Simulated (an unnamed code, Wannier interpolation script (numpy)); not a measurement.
# MgCd: Hall response under strain

Aim: follow the Hall conductivities of MgCd as the cell is strained.

Program: the unnamed code. Level of theory: PBE, plane waves, spinors with spin–orbit coupling; Wannier interpolation. Results are calculated unless marked as measured.

## Step 1: Starting point

The structure is tetragonal, space group P4/mmm (No. 123). The conventional cell has a = 3.314 Å, b = 3.314 Å, c = 3.836 Å, α = 90.00°, β = 90.00°, γ = 90.00°. Nearest to Mg lie 8 Cd at 3.03 Å and 4 Mg at 3.31 Å. Cd has 8 Mg at 3.03 Å and 4 Cd at 3.31 Å nearest. Farther neighbours are not listed.

The cell is taken from the Materials Project. The cell comes from a database of computed structures and need not be a phase that has been made.

## Step 2: SCF on spinors, the unnamed code

Without spin–orbit coupling the spin Hall conductivity of a non-magnetic crystal vanishes, so the run uses two-component states. It also sets the energy scale for the windows of the Wannier step. A path through the zone is solved too, as a test for the model.

input.yaml

```yaml
crystal:
  lattice:
    - [3.31428776, 0.0, 0.0]
    - [0.0, 3.31428776, 0.0]
    - [0.0, 0.0, 3.83553845]
  atoms:
    - { symbol: Mg, position: [0.5, 0.5, 0.5] }
    - { symbol: Cd, position: [0.0, 0.0, 0.0] }
kpoints:
  mp_grid: { grid: [6, 6, 6] }
  band_path:
    path:
      - [0.0, 0.0, 0.0]
      - [0.0, 0.5, 0.0]
      - [0.5, 0.5, 0.0]
      - [0.0, 0.0, 0.0]
      - [0.0, 0.0, 0.5]
      - [0.0, 0.5, 0.5]
    npoints: 15
scf:
  occupations: { method: fermi_dirac, width: 0.05 }
  n_extra_bands: 14
  max_iter: 120
hamiltonian:
  xc: pbe
magnetization:
  noncollinear: true
  spin_orbit: true
output:
  write_bands: true
  eigenvalues: true
checkpoint:
  write: ck
```

Command:

```
dft run input.yaml --threads 2 --pin off --max-ram 5120MiB --backend cpu --events-out ev --progress --plain --runs-dir out
```

Numbers of over 12 decimals in the logs are rounded to 6 here.

What it wrote:

```text
scf.n_extra_bands = 14 over 30 filled bands (N_el = 30.0): the run solves 44 bands
Engine: dft, aarch64-unknown-linux-gnu
Pseudopotentials: kind: paw_fr
Pseudopotential: Mg, paw_fr, valence charge 10, recommended cutoff 420 eV (normal), Mg.paw#standard-fr
Pseudopotential: Cd, paw_fr, valence charge 20, recommended cutoff 420 eV (normal), Cd.paw#standard-fr
Functional definition: PBE
[...]
k-point 0: bands = [... 26 lower, 2.5402, 2.5402, 12.3900, 12.3900, 14.8715, 14.8715, 15.7482, 15.7482, ... 10 higher]
  k-point 1: bands = [... 26 lower, 2.8511, 2.8511, 10.2041, 10.2041, 16.0579, 16.0579, 16.2817, 16.2817, ... 10 higher]
  k-point 2: bands = [... 26 lower, 3.7951, 3.7951, 7.5901, 7.5901, 16.9553, 16.9553, 17.2008, 17.2008, ... 10 higher]
  k-point 39: bands = [... 26 lower, 11.4126, 11.4126, 11.7279, 11.7279, 11.9728, 11.9728, 12.4127, 12.4127, ... 10 higher]
[key lines of the parts left out:]
SCF converged after 8 iterations
Magnetization: |M| = 0.0000 μB,  M = (+0.0000, +0.0000, +0.0000) μB
Free energy (F): -10181.149397 eV
Fermi energy:    10.760891 eV
```

Run time: 10 s. Hardware: 2 threads of Arm Neoverse V2, shared host; peak memory 0.42 GiB; 21 s of CPU time.

Numbers from this step:

```
Fermi energy : 10.76 eV
```

The run, held to time reversal, converged; its Fermi energy lies at 10.76 eV on this program's zero.

## Step 3: The Wannier set

Hall sums need up to millions of k-points, far too many to solve directly. Wannier functions carry the Hamiltonian from a coarse mesh to any point. States in the frozen window are kept exactly on the mesh, and the wide outer window gives the s and p orbitals states to project on.

Trial orbitals: Mg 3s, Mg 3p, Cd 5s, Cd 5p and Cd 4d (26 spinor functions). The windows are counted from the Fermi energy of the run before: outer to 32.6 eV above it, frozen to 3.0 eV.

input.yaml, the sections that differ from step 2:

```yaml
kpoints:
  mp_grid: { grid: [6, 6, 6] }
checkpoint:
  read: ck
output:
  wannier:
    kmesh: [4, 4, 4]
    projections:
      - { species: Mg, l: s, shell: 3 }
      - { species: Mg, l: p, shell: 3 }
      - { species: Cd, l: s, shell: 5 }
      - { species: Cd, l: p, shell: 5 }
      - { species: Cd, l: d, shell: 4 }
    seedname: w
    disentanglement: { window: [1.15, 43.38], frozen_window: [1.15, 13.74] }
# crystal, scf, hamiltonian, magnetization: as in step 2
```

What it wrote:

```text
Mg: the file doesn't list 3p, so it is added from the neutral free atom; the dataset's partial waves leave at most 1.8e-2 of an orbital's norm unspanned inside its sphere
Cd: the file doesn't list 5p, so it is added from the neutral free atom; the dataset's partial waves leave at most 1.4e-2 of an orbital's norm unspanned inside its sphere
[...]
Crystal: 2 atoms, lattice volume = 42.131 Å³
[...]
k-point 0: bands = [... 26 lower, 2.5402, 2.5402, 12.3900, 12.3900, 14.8715, 14.8715, 15.7482, 15.7482, ... 10 higher]
  k-point 1: bands = [... 26 lower, 2.8511, 2.8511, 10.2041, 10.2041, 16.0579, 16.0579, 16.2817, 16.2817, ... 10 higher]
  k-point 2: bands = [... 26 lower, 3.7951, 3.7951, 7.5901, 7.5901, 16.9553, 16.9553, 17.2008, 17.2008, ... 10 higher]
  k-point 39: bands = [... 26 lower, 11.4126, 11.4126, 11.7279, 11.7279, 11.9728, 11.9728, 12.4127, 12.4127, ... 10 higher]
[key lines of the parts left out:]
SCF converged after 2 iterations
Magnetization: |M| = 0.0000 μB,  M = (+0.0000, +0.0000, +0.0000) μB
Free energy (F): -10181.149397 eV
Fermi energy:    10.760900 eV
```

Run time: 24 s. Hardware: 2 threads; peak memory 0.54 GiB; 46 s of CPU time.

The run warns that some states missed the solver's threshold; the test on the path below shows whether that reached the model.

The run wrote the overlaps, projections and energies for the next step.

## Step 4: Sums over the zone

Now the model is summed over the zone. Several meshes show the convergence; the finer ones use the symmetry of the state to skip equivalent points.

A script picks the subspace from the projections, lowers the spread by a short descent, and takes spin and orbital operators from the orthonormalised projections. Pairs of states closer than 0.02 eV are damped in the spin and orbital sums (the key broadening serves the optics alone). Meshes are rounded to multiples of the Wannier mesh, and the results are averaged over the point group, which imposes its zeros and equalities. The tops of the windows are set anew from the energies on the Wannier mesh. The key l_leaves_out drops the listed p shells from the orbital operator. 

berry.in

```
seed = w
model = projections
fermi_energy = 10.76089
temperature = 300
threads = 2
electrons = 14
meshes = 20 20 20  40 40 40  60 60 60
reduce_mesh = true
outer_window = 1.15 43.11
frozen_window = 1.15 13.76
subspace_iterations = 15
spread_steps = 150
start = atomic
l_leaves_out = 2 4  # p shells of the metals
broadening = 0.1
bands_file = bands.tsv
path = 0 0 0  0 0.5 0  0.5 0.5 0  0 0 0  0 0 0.5  0 0.5 0.5
check_window = 1.5
```

Command:

```
python berry.py berry.in
```

What it wrote:

```text
Wannier interpolation of Berry-phase quantities

 bands 88, functions 26, k-points 64 (4 4 4), neighbours 6
 states in the outer window: 58 to 70; frozen: 14 to 22
 subspace: Omega_I = 23.7701 A^2 after 15 iterations; least singular value of the projections 1.42e-01; spread descent 27 steps; share on the trial orbitals 0.9880
 total spread 38.4168 A^2
   n      centre (A)                     spread (A^2)
   1    1.6571    1.6571    1.9178     2.0881
   2    1.6571    1.6571    1.9178     2.0881
   3    1.6571    1.6571    1.9178     1.9589
   4    1.6571    1.6571    1.9178     1.9589
   5    1.6571    1.6571    1.9178     1.9328
   6    1.6571    1.6571    1.9178     1.9328
[...]
sums are averaged over 32 operations of the point group (16 with time reversal)
 Fermi level of the model for 14 electrons at 300 K: 10.7590 eV (-2 meV from the typed one)

 bands on the path within 1.5 eV of the Fermi level: miss against the run's own, r.m.s. 174.5 meV, largest 414 meV (182 levels)
 model ready after 6 s

 anomalous Hall conductivity at the Fermi level (S/cm)
   mesh            T = 0: yz          zx          xy    |  T: yz          zx          xy       seconds   points summed
   20   20   20          0.0         0.0         0.0  |         0.0         0.0         0.0       4.4      8000
   40   40   40          0.0         0.0         0.0  |         0.0         0.0         0.0       4.3      8064
   60   60   60          0.0         0.0         0.0  |         0.0         0.0         0.0       9.3     18432
 mesh 20 20 20: spin Hall z:xy x:yz y:zx      61.0      -0.9     -14.7; orbital      55.9      50.7      74.8; Nernst   0.000   0.000   0.000
 mesh 40 40 40: spin Hall z:xy x:yz y:zx     185.2      19.2      45.5; orbital      57.1      54.5      81.3; Nernst   0.000   0.000   0.000
 mesh 60 60 60: spin Hall z:xy x:yz y:zx     116.6      21.0      23.8; orbital      55.0      53.4      79.7; Nernst   0.000   0.000   0.000
 largest part removed by the averaging on the shifted mesh 20 20 20 (noise of model and mesh): ahc 0, shc 8, ohc 7

 at the Fermi level, T = 300 K: states below 13.999, density of states 0.606 /eV a cell
[...]
plasma energies xx yy zz (eV):    8.382    8.382    9.421
[...]
spin Hall conductivity ((hbar/e) S/cm); rows current, columns field
   x         0.0        0.0        0.0
             0.0        0.0       21.0
             0.0      -23.8        0.0
   y         0.0        0.0      -21.0
             0.0        0.0        0.0
            23.8        0.0        0.0
   z         0.0      116.6        0.0
          -116.6        0.0        0.0
             0.0        0.0        0.0
 orbital (atom-centred) Hall conductivity ((hbar/e) S/cm); rows current, columns field
   x         0.0        0.0        0.0
             0.0        0.0       53.4
             0.0      -79.7        0.0
   y         0.0        0.0      -53.4
             0.0        0.0        0.0
            79.7        0.0        0.0
   z         0.0       55.0        0.0
           -55.0        0.0        0.0
             0.0        0.0        0.0
[...]
done after 24 s
```

It took 24 s on 2 threads; peak memory 0.28 GiB; 44 s of CPU time.

The model misses the run's bands near the Fermi energy by more than 50 meV r.m.s. or 400 meV, so its sums are not taken as properties.

Read from the output:

- least singular value of the projections: 0.1422
- miss along the path near the Fermi energy, r.m.s.: 0.1745 eV
- miss along the path near the Fermi energy, largest: 0.4142 eV

## Step 5: SCF on spinors, the unnamed code

The cell is changed (volume strain -0.030, counted from the unstrained cell), and the chain is run anew.

The cell differs from the one that the last finished run ended in (a 3.314 → 3.281 Å, b 3.314 → 3.281 Å, c 3.836 → 3.797 Å).

input.yaml, the sections that differ from step 3:

```yaml
crystal:
  lattice:
    - [3.28080782, 0.0, 0.0]
    - [0.0, 3.28080782, 0.0]
    - [0.0, 0.0, 3.79679299]
  atoms:
    - { symbol: Mg, position: [0.5, 0.5, 0.5] }
    - { symbol: Cd, position: [0.0, 0.0, 0.0] }
kpoints:
  mp_grid: { grid: [6, 6, 6] }
  band_path:
    path:
      - [0.0, 0.0, 0.0]
      - [0.0, 0.5, 0.0]
      - [0.5, 0.5, 0.0]
      - [0.0, 0.0, 0.0]
      - [0.0, 0.0, 0.5]
      - [0.0, 0.5, 0.5]
    npoints: 15
output:
  write_bands: true
  eigenvalues: true
checkpoint:
  write: ck
# scf, hamiltonian, magnetization: as in step 3
```

Command:

```
dft run input.yaml --threads 2 --pin off --max-ram 5120MiB --backend cpu --events-out ev --progress --plain --runs-dir out
```

What it wrote:

```text
[...]
Crystal: 2 atoms, lattice volume = 40.868 Å³
Basis set: ecut = 420 eV, 821 PW (Γ)
Bands: 44, of which v1, the nominal top of the filled ones, is band 30 counted from 1 (29 counted from 0)
Symmetry: 16 space group operations + 16 with time reversal
[...]
k-points: 40 of 216
Projection manifold: j_resolved (fully-relativistic pseudo-atomic orbitals)
[...]
k-point 0: bands = [... 26 lower, 2.7917, 2.7917, 12.8408, 12.8408, 15.4085, 15.4085, 16.2775, 16.2775, ... 10 higher]
  k-point 1: bands = [... 26 lower, 3.1117, 3.1117, 10.6282, 10.6282, 16.5942, 16.5942, 16.8233, 16.8233, ... 10 higher]
  k-point 2: bands = [... 26 lower, 4.0827, 4.0827, 7.9618, 7.9618, 17.5082, 17.5082, 17.7594, 17.7594, ... 10 higher]
  k-point 39: bands = [... 26 lower, 11.8114, 11.8114, 12.1365, 12.1365, 12.3764, 12.3764, 12.9999, 12.9999, ... 10 higher]
[key lines of the parts left out:]
SCF converged after 9 iterations
Magnetization: |M| = 0.0000 μB,  M = (+0.0000, +0.0000, +0.0000) μB
Free energy (F): -10181.134007 eV
Fermi energy:    11.194394 eV
```

It took 10 s on 2 threads; peak memory 0.42 GiB; 21 s of CPU time.

Numbers from this step:

```
Fermi energy : 11.19 eV
```

The run, held to time reversal, converged; its Fermi energy lies at 11.19 eV on this program's zero.

## Step 6: Wannier functions

The Wannier step is made anew for this run.

Trial orbitals: Mg 3s, Mg 3p, Cd 5s, Cd 5p and Cd 4d (26 spinor functions). The windows are counted from the Fermi energy of the run before: outer to 33.3 eV above it, frozen to 3.0 eV.

input.yaml, the sections that differ from step 5:

```yaml
kpoints:
  mp_grid: { grid: [6, 6, 6] }
checkpoint:
  read: ck
output:
  wannier:
    kmesh: [4, 4, 4]
    projections:
      - { species: Mg, l: s, shell: 3 }
      - { species: Mg, l: p, shell: 3 }
      - { species: Cd, l: s, shell: 5 }
      - { species: Cd, l: p, shell: 5 }
      - { species: Cd, l: d, shell: 4 }
    seedname: w
    disentanglement: { window: [1.5, 44.48], frozen_window: [1.5, 14.19] }
# crystal, scf, hamiltonian, magnetization: as in step 5
```

What it wrote:

```text
[...]
Crystal: 2 atoms, lattice volume = 40.868 Å³
Basis set: ecut = 420 eV, 821 PW (Γ)
Bands: 44, of which v1, the nominal top of the filled ones, is band 30 counted from 1 (29 counted from 0)
Symmetry: 16 space group operations + 16 with time reversal
[...]
k-points: 40 of 216
Projection manifold: j_resolved (fully-relativistic pseudo-atomic orbitals)
[...]
k-point 0: bands = [... 26 lower, 2.7917, 2.7917, 12.8408, 12.8408, 15.4085, 15.4085, 16.2775, 16.2775, ... 10 higher]
  k-point 1: bands = [... 26 lower, 3.1117, 3.1117, 10.6282, 10.6282, 16.5942, 16.5942, 16.8233, 16.8233, ... 10 higher]
  k-point 2: bands = [... 26 lower, 4.0827, 4.0827, 7.9618, 7.9618, 17.5082, 17.5082, 17.7594, 17.7594, ... 10 higher]
  k-point 39: bands = [... 26 lower, 11.8114, 11.8114, 12.1365, 12.1365, 12.3764, 12.3764, 12.9999, 12.9999, ... 10 higher]
[key lines of the parts left out:]
SCF converged after 2 iterations
Magnetization: |M| = 0.0000 μB,  M = (+0.0000, +0.0000, +0.0000) μB
Free energy (F): -10181.134007 eV
Fermi energy:    11.194394 eV
```

Elapsed: 23 s, on 2 threads; peak memory 0.53 GiB; 43 s of CPU time.

The run warns that some states missed the solver's threshold; the test on the path below shows whether that reached the model.

The run wrote the overlaps, projections and energies for the next step.

## Step 7: Sums over the zone

The script again builds its own model from the overlaps and sums it.

berry.in

```
seed = w
model = projections
fermi_energy = 11.19439
temperature = 300
threads = 2
electrons = 14
meshes = 20 20 20  40 40 40  60 60 60
reduce_mesh = true
outer_window = 1.5 44.18
frozen_window = 1.5 14.19
subspace_iterations = 15
spread_steps = 150
start = atomic
broadening = 0.1
bands_file = bands.tsv
path = 0 0 0  0 0.5 0  0.5 0.5 0  0 0 0  0 0 0.5  0 0.5 0.5
check_window = 1.5
```

Command:

```
python berry.py berry.in
```

What it wrote:

```text
Wannier interpolation of Berry-phase quantities

 bands 88, functions 26, k-points 64 (4 4 4), neighbours 6
 states in the outer window: 58 to 70; frozen: 14 to 22
 subspace: Omega_I = 23.5136 A^2 after 15 iterations; least singular value of the projections 1.35e-01; spread descent 27 steps; share on the trial orbitals 0.9879
 total spread 38.0046 A^2
   n      centre (A)                     spread (A^2)
   1    1.6404    1.6404    1.8984     2.0674
   2    1.6404    1.6404    1.8984     2.0674
   3    1.6404    1.6404    1.8984     1.9304
   4    1.6404    1.6404    1.8984     1.9304
   5    1.6404    1.6404    1.8984     1.9056
   6    1.6404    1.6404    1.8984     1.9056
[...]
sums are averaged over 32 operations of the point group (16 with time reversal)
 Fermi level of the model for 14 electrons at 300 K: 11.1951 eV (+1 meV from the typed one)

 bands on the path within 1.5 eV of the Fermi level: miss against the run's own, r.m.s. 186.8 meV, largest 434 meV (170 levels)
 model ready after 5 s

 anomalous Hall conductivity at the Fermi level (S/cm)
   mesh            T = 0: yz          zx          xy    |  T: yz          zx          xy       seconds   points summed
   20   20   20          0.0         0.0         0.0  |         0.0         0.0         0.0       4.2      8000
   40   40   40          0.0         0.0         0.0  |         0.0         0.0         0.0       4.1      8064
   60   60   60          0.0         0.0         0.0  |         0.0         0.0         0.0       9.3     18432
 mesh 20 20 20: spin Hall z:xy x:yz y:zx      55.8      -7.9     -21.4; orbital    -344.4    -444.5    -306.8; Nernst   0.000   0.000   0.000
 mesh 40 40 40: spin Hall z:xy x:yz y:zx     228.1      11.2      42.4; orbital    -399.2    -473.9    -272.7; Nernst   0.000   0.000   0.000
 mesh 60 60 60: spin Hall z:xy x:yz y:zx     133.6      16.3      20.8; orbital    -397.5    -462.4    -288.5; Nernst   0.000   0.000   0.000
 largest part removed by the averaging on the shifted mesh 20 20 20 (noise of model and mesh): ahc 0, shc 7, ohc 38

 at the Fermi level, T = 300 K: states below 13.998, density of states 0.589 /eV a cell
[...]
plasma energies xx yy zz (eV):    8.402    8.402    9.434
[...]
spin Hall conductivity ((hbar/e) S/cm); rows current, columns field
   x         0.0        0.0        0.0
             0.0        0.0       16.3
             0.0      -20.8        0.0
   y         0.0        0.0      -16.3
             0.0        0.0        0.0
            20.8        0.0        0.0
   z         0.0      133.6        0.0
          -133.6        0.0        0.0
             0.0        0.0        0.0
 orbital (atom-centred) Hall conductivity ((hbar/e) S/cm); rows current, columns field
   x         0.0        0.0        0.0
             0.0        0.0     -462.4
             0.0      288.5        0.0
   y         0.0        0.0      462.4
             0.0        0.0        0.0
          -288.5        0.0        0.0
   z         0.0     -397.5        0.0
           397.5        0.0        0.0
             0.0        0.0        0.0
[...]
done after 23 s
```

It took 23 s on 2 threads; peak memory 0.28 GiB; 43 s of CPU time.

The model misses the run's bands near the Fermi energy by more than 50 meV r.m.s. or 400 meV, so its sums are not taken as properties.

Numbers from this step:

- least singular value of the projections: 0.1351
- miss along the path near the Fermi energy, r.m.s.: 0.1868 eV
- miss along the path near the Fermi energy, largest: 0.4339 eV

## Step 8: SCF on spinors, the unnamed code

The cell is changed (volume strain +0.060, counted from the unstrained cell), and the chain is run anew.

The cell differs from the one that the last finished run ended in (a 3.281 → 3.379 Å, b 3.281 → 3.379 Å, c 3.797 → 3.911 Å).

input.yaml, the sections that differ from step 6:

```yaml
crystal:
  lattice:
    - [3.3792903, 0.0, 0.0]
    - [0.0, 3.3792903, 0.0]
    - [0.0, 0.0, 3.91076418]
  atoms:
    - { symbol: Mg, position: [0.5, 0.5, 0.5] }
    - { symbol: Cd, position: [0.0, 0.0, 0.0] }
kpoints:
  mp_grid: { grid: [6, 6, 6] }
  band_path:
    path:
      - [0.0, 0.0, 0.0]
      - [0.0, 0.5, 0.0]
      - [0.5, 0.5, 0.0]
      - [0.0, 0.0, 0.0]
      - [0.0, 0.0, 0.5]
      - [0.0, 0.5, 0.5]
    npoints: 15
output:
  write_bands: true
  eigenvalues: true
checkpoint:
  write: ck
# scf, hamiltonian, magnetization: as in step 6
```

Command:

```
dft run input.yaml --threads 2 --pin off --max-ram 5120MiB --backend cpu --events-out ev --progress --plain --runs-dir out
```

What it wrote:

```text
[...]
Crystal: 2 atoms, lattice volume = 44.659 Å³
Basis set: ecut = 420 eV, 885 PW (Γ)
Bands: 44, of which v1, the nominal top of the filled ones, is band 30 counted from 1 (29 counted from 0)
Symmetry: 16 space group operations + 16 with time reversal
[...]
k-points: 40 of 216
Projection manifold: j_resolved (fully-relativistic pseudo-atomic orbitals)
[...]
k-point 0: bands = [... 26 lower, 2.0839, 2.0839, 11.5653, 11.5653, 13.8757, 13.8757, 14.7767, 14.7767, ... 10 higher]
  k-point 1: bands = [... 26 lower, 2.3787, 2.3787, 9.4286, 9.4286, 15.0733, 15.0733, 15.2875, 15.2875, ... 10 higher]
  k-point 2: bands = [... 26 lower, 3.2740, 3.2740, 6.9129, 6.9129, 15.9386, 15.9386, 16.1736, 16.1736, ... 10 higher]
  k-point 39: bands = [... 26 lower, 10.6816, 10.6816, 10.9792, 10.9792, 11.2332, 11.2332, 11.3386, 11.3386, ... 10 higher]
[key lines of the parts left out:]
SCF converged after 8 iterations
Magnetization: |M| = 0.0000 μB,  M = (+0.0000, +0.0000, +0.0000) μB
Free energy (F): -10181.148297 eV
Fermi energy:    9.965685 eV
```

Elapsed: 11 s, on 2 threads; peak memory 0.43 GiB; 22 s of CPU time.

Read from the output:

| Property | Result |
| --- | --- |
| Fermi energy | 9.966 eV |

The run, held to time reversal, converged; its Fermi energy lies at 9.97 eV on this program's zero.

(Continued in part 2 of 2.)

[Logs and program files are shortened in this print: banners, set-up blocks, solver, clock and traceback lines can be left out without a mark of their own.]

[Logs are printed without paths, hosts, clocks, repeated set-up lines and the standing remarks that a program may print on its own settings, such as how far it seeks lower states.]

[Hosts, paths, dates, database ids (printed as entryN), source tags and the programs' standing remarks are cut or masked in the printed files.]

[Where a cell is said to come from a database of computed structures, the database is the Materials Project.]

[Lattice constants of own cells that a recipe calls measured were typed without a cited source.]
